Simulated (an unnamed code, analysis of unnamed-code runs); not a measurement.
# Migration in BaPdF4 (I4/mcm): Ba_i by the interstitialcy path, charge +2, part 2 of 2

Aim: the barrier of one jump in BaPdF4 (I4/mcm) at charge +2: Ba_i by the interstitialcy path. The model is a cell of 48 host atoms with 1 Ba put in; Ba is the atom that moves.

unnamed code; plane-wave PAW DFT, PBEsol; nudged elastic band between two relaxed defect structures at fixed charge in a uniform background.

So far, barrier forward (eV): step 4 (nudged elastic band, charge +2, PBEsol) 0.163; step 6 (barrier from single points, PBEsol, denser k-mesh) 0.159; step 8 (barrier from single points, r2SCAN) 0.171.

### Step 9. Single point at the top of the path, PBEsol

A single point at the top of the band gives the levels near the gap and the populations there.

This step: plane-wave PAW DFT, PBEsol; single point of a defect supercell on a structure of the PBEsol path.

Contents of qp2.top.probe/input.yaml:

```yaml
crystal:
  lattice:
    - [6.15406129, 6.15406129, 0.0]
    - [-6.15406129, 6.15406129, 0.0]
    - [0.0, 0.0, 10.76708783]
  atoms:
    - { symbol: Ba, position: [0.0021156, 0.00091917, 0.54505726] }
    - { symbol: Ba, position: [0.00214115, 0.50092466, 0.25455474] }
[... 7 atom lines left out ...]
    - { symbol: Pd, position: [0.25733189, 0.7428243, 0.00281704] }
[... 2 atom lines left out ...]
    - { symbol: Pd, position: [0.26025267, 0.25615845, 0.00283509] }
[... 3 atom lines left out ...]
    - { symbol: F, position: [0.08496091, 0.24968219, 0.12013556] }
    - { symbol: F, position: [0.11254605, 0.75524268, 0.64241763] }
[... 2 atom lines left out ...]
    - { symbol: F, position: [0.10904052, 0.26708635, 0.86737645] }
[... 6 atom lines left out ...]
    - { symbol: F, position: [0.89522951, 0.73490244, 0.86733272] }
[... 1 atom line left out ...]
    - { symbol: F, position: [0.26821278, 0.89397226, 0.86730725] }
[... 4 atom lines left out ...]
    - { symbol: F, position: [0.89171775, 0.24660603, 0.64244413] }
[... 2 atom lines left out ...]
    - { symbol: F, position: [0.25087121, 0.91816634, 0.12007258] }
[... 2 atom lines left out ...]
    - { symbol: F, position: [0.24775776, 0.11136095, 0.6424737] }
[... 5 atom lines left out ...]
    - { symbol: F, position: [0.73605087, 0.10783871, 0.86735119] }
[... 1 atom line left out ...]
    - { symbol: Ba, position: [0.00217271, 0.00098519, 0.88955583] }
total_charge: 2
basis:
  ecutwfc: 420
  xc_grid: 2
hamiltonian:
  xc: pbesol
kpoints:
  mp_grid: { grid: [1, 1, 1] }
scf:
  occupations: { method: fermi_dirac, width: 0.01 }
  max_iter: 60
output:
  forces: true
  eigenvalues: true
  eigenstates: { localisation: true }
  populations: true
  write_density: true
  write_potential: true
  volumetric_format: npy
  elf: true
checkpoint:
  write: "../qp2.top.probe.run"
  compress: false
  write_wavefunctions: false
  write_every: 100000
```

Run with:

```bash
dft run input.yaml --threads 4 --pin off --max-ram 7536MiB --backend cpu --events-out ev --progress --plain --runs-dir out
```

Run time: 12 s. Hardware: 4 threads of Arm Neoverse V2, shared host; peak memory 0.99 GiB; 45 s of CPU time.

Numbers from this step:

* free energy: -133682.2874 eV

States next to the filling edge at the first k-point, on the run's own zero (eigenstates.tsv). The participation number counts the atoms that a state is spread over, of 49; bands count from 0.

```csv
spin,band,energy (eV),occupation,participation,largest share on,share
both,222,6.362,2.00,7.9,Pd14,0.21
both,223,6.362,2.00,7.9,Pd9,0.21
both,224,6.444,2.00,7.1,Pd13,0.19
both,225,6.496,2.00,8.1,Pd13,0.18
both,226,6.511,2.00,7.5,Pd10,0.23
both,227,6.511,2.00,7.5,Pd16,0.23
both,228,8.019,0.00,18.3,Pd9,0.10
both,229,8.031,0.00,18.0,Pd9,0.10
both,230,8.249,0.00,6.1,Pd9,0.27
both,231,8.249,0.00,6.1,Pd14,0.27
both,232,8.443,0.00,6.1,Pd13,0.27
```

Under PBEsol at the zone centre alone, the highest filled state is spread over 8 of 49 atoms, and the lowest empty one, 1.51 eV above it, is spread over 18 of 49 atoms.

Löwdin populations of the atoms near the centre, and their excess over far atoms of the same element, which can also hold differences between inequivalent host sites (the log counts sites from 0):

```
atom  distance from the centre (Å)  electrons  excess
Ba49                          0.45      8.279   0.066
 F21                          2.21      7.664   0.006
 F30                          2.23      7.664   0.006
 F47                          2.80      7.664   0.006
 F28                          2.82      7.664   0.006
Pd13                          3.09     16.604  -0.007
 F41                          3.16      7.659   0.000
 F38                          3.31      7.668   0.010
```

Electrostatic potential energy in the ab plane at fractional z = 0.875, through the centre, with atoms of F and Ba within 0.45 Å of it. With pseudopotentials it is smooth inside the atoms' cores, unlike the true potential.

Ten even steps from '_' (-36 eV) to '@' (12 eV), each cell a mean:
```
____--##%%%%**##@@@@@@%%%%%%@@@@@@@@@@@@%%++::__
..::++%%%%--__..##@@@@@@@@@@@@@@@@@@@@@@%%##==::
++**##%%%%::____**@@@@@@@@@@@@@@@@@@@@@@@@%%##++
%%%%@@@@@@++::--%%@@@@@@@@%%%%@@@@@@@@@@@@@@%%%%
@@@@@@@@@@@@%%%%@@@@@@@@##--::**@@@@@@@@##==++%%
@@@@@@@@@@@@@@@@@@@@@@@@==____--@@@@@@%%--____**
@@@@@@@@@@@@@@@@@@@@@@@@**..__==@@@@@@%%::____**
@@@@@@@@@@@@@@@@@@@@@@@@@@##**@@@@@@@@@@**--==%%
@@@@@@@@@@++--**@@@@@@@@@@@@@@@@@@@@@@@@@@@@@@@@
@@@@@@@@##..__::%%@@@@@@%%@@@@@@@@@@@@@@@@@@@@@@
%%%%@@@@##..__--%%@@%%%%%%%%@@@@@@@@@@@@@@@@@@%%
%%%%@@@@@@**==##@@@@%%%%##%%%%@@@@%%##@@@@@@@@%%
%%%%@@@@@@@@@@@@@@@@%%%%%%%%@@@@%%::..==@@@@@@%%
@@@@@@@@@@@@@@@@@@@@@@%%%%%%@@@@**____::%%@@@@@@
@@@@@@@@@@@@@@@@@@@@@@@@@@@@@@@@%%::..==@@@@@@@@
@@%%**##@@@@@@@@@@@@%%@@@@@@@@@@@@%%##@@@@@@@@@@
@@==....**@@@@@@@@++::==@@@@@@@@@@@@@@@@@@@@@@@@
@@--____==@@@@@@##..__..##@@@@@@@@@@@@@@@@@@@@@@
@@**::::##@@@@@@%%::__::%%@@@@@@@@@@@@@@@@@@@@@@
%%%%%%%%@@@@@@@@@@%%**##@@@@@@@@%%++++%%@@@@@@@@
**##%%@@@@@@@@@@@@@@@@@@@@@@@@@@==____++@@%%%%##
::==**%%@@@@@@@@@@@@@@@@@@@@@@@@==____==%%##++--
__..==##@@@@@@@@@@@@@@%%%%%%@@@@##----##%%**::__
____::**%%@@@@@@@@@@@@%%%%%%@@@@@@@@@@@@%%++..__
```
Columns run along a (8.7 Å; values clipped at the 3rd and 97th percentile), rows up along b (8.7 Å). Atoms in or near the plane, at fractional coordinates: F at (0.11, 0.27), F at (0.58, 0.75), F at (0.43, 0.25), F at (0.90, 0.73), F at (0.27, 0.89), F at (0.75, 0.43), F at (0.25, 0.57), F at (0.74, 0.11), Ba at (0.00, 0.00).

Valence density in the ab plane at fractional z = 0.875, through the centre, with atoms of F and Ba within 0.45 Å of it. It is the smooth field of the valence electrons, not physical close to the nuclei.

Values in units of 1e0 e/Å³, 13 rows by 16 columns, each cell a mean:
```
1.1 1.0 0.4 1.4 4.2 1.3 0.2 0.1 0.1 0.1 0.0 0.1 0.1 0.1 0.6 1.2
0.5 0.3 0.3 2.7 8.4 2.4 0.2 0.1 0.2 0.3 0.1 0.1 0.1 0.1 0.3 0.5
0.1 0.0 0.1 0.4 0.8 0.3 0.1 0.2 2.1 5.4 1.4 0.2 0.2 1.2 3.4 1.2
0.2 0.0 0.1 0.2 0.2 0.1 0.0 0.2 2.7 7.0 1.8 0.2 0.3 2.7 8.8 2.8
0.1 0.0 0.2 1.5 2.4 0.5 0.1 0.1 0.3 0.5 0.2 0.1 0.1 0.4 1.0 0.4
0.1 0.1 0.4 5.0 8.4 1.4 0.1 0.1 0.2 0.1 0.1 0.1 0.1 0.1 0.1 0.1
0.1 0.1 0.1 0.8 1.2 0.3 0.1 0.2 0.2 0.1 0.2 1.8 3.1 0.6 0.1 0.1
0.1 0.1 0.1 0.1 0.1 0.1 0.1 0.1 0.1 0.1 0.4 4.7 8.1 1.4 0.1 0.1
0.4 2.3 2.0 0.3 0.1 0.2 1.1 1.2 0.2 0.1 0.1 0.6 0.9 0.3 0.1 0.0
0.9 7.5 6.1 0.7 0.2 0.7 6.5 7.1 0.7 0.1 0.1 0.2 0.2 0.1 0.0 0.1
0.3 1.1 1.0 0.2 0.1 0.3 1.8 2.0 0.3 0.1 0.3 1.8 1.6 0.3 0.1 0.1
0.9 0.5 0.1 0.0 0.0 0.0 0.1 0.1 0.1 0.1 0.9 7.3 6.6 0.7 0.3 0.8
0.9 1.1 0.3 0.1 0.1 0.1 0.1 0.1 0.1 0.1 0.3 1.4 1.3 0.3 0.8 1.1
```
Columns run along a (8.7 Å), rows up along b (8.7 Å). Atoms in or near the plane, at fractional coordinates: F at (0.11, 0.27), F at (0.58, 0.75), F at (0.43, 0.25), F at (0.90, 0.73), F at (0.27, 0.89), F at (0.75, 0.43), F at (0.25, 0.57), F at (0.74, 0.11), Ba at (0.00, 0.00).

ELF in the ab plane at fractional z = 0.875, through the centre, with atoms of F and Ba within 0.45 Å of it. It is the smooth field of the valence electrons, not physical close to the nuclei.

Ten even steps from '0' (0.01) to '9' (0.86), each cell a mean:
```
269427996113530002102894
998259898301100000001599
884169688400012100000146
220158887201477510013432
100024653003899840037886
500000110005977850158789
500000000005988840158789
300024531002688620048998
000278885100133200014653
000488797101100000000110
320388797115531012310002
630179984027861048873014
520025541026741289896114
100000000002320388698201
024310000111000378896100
378861002676300146763000
798883015899720001110001
796783017868830000000001
589972016889820023310000
136641004898510378862000
532100001343100697784136
996200000000001697793289
589600000002310489972597
059612541015630157732892
```
Columns run along a (8.7 Å), rows up along b (8.7 Å). Atoms in or near the plane, at fractional coordinates: F at (0.11, 0.27), F at (0.58, 0.75), F at (0.43, 0.25), F at (0.90, 0.73), F at (0.27, 0.89), F at (0.75, 0.43), F at (0.25, 0.57), F at (0.74, 0.11), Ba at (0.00, 0.00).

The distance between the highest filled and the lowest empty level goes from 1.38 eV at the start to 1.51 eV at the top.

### Step 10. Outcome

| Item | Value |
| --- | --- |
| barrier forward | 0.16 eV (in doubt, see below) |
| barrier backward | 0.16 eV |
| end less start | 0.00 eV |
| hop length | 2.00 Å |
| band iterations, as the log counts them | 7 |
| barrier from single points, PBEsol, denser k-mesh | 0.16 eV (in doubt, see below) |
| barrier from single points, r2SCAN | 0.17 eV (in doubt, see below) |

**Reading.** The top of the band lies 0.16 eV above the start and 0.16 eV above the end. The path has 2 maxima, and only the highest was climbed; it lies 0.05 eV above the dip at image 3. With an assumed prefactor of 1e13 per second it gives one hop a second along this one path at about 60 K; whether such hops link up through the crystal wasn't checked. At the top Ba49 stands 2.51 Å from its nearest F, 0.11 Å closer than at the start. Across functionals on this path (PBEsol 0.163 and r2SCAN 0.171 eV) the forward values spread by 0.008 eV. The order of the top as a saddle was not checked for all atoms, so a bent path could be lower. No image-charge correction is applied; it largely cancels along a path if the charge stays localised alike. Limits: periodic copies of the defect are only 8.7 Å apart; spin–orbit coupling, which can matter with heavy atoms, is left out.

[Logs are printed without paths, hosts, clocks, repeated set-up lines and the standing remarks that a program may print on its own settings, such as how far it seeks lower states.]

[Hosts, paths, dates, database ids (printed as entryN), source tags and the programs' standing remarks are cut or masked in the printed files.]
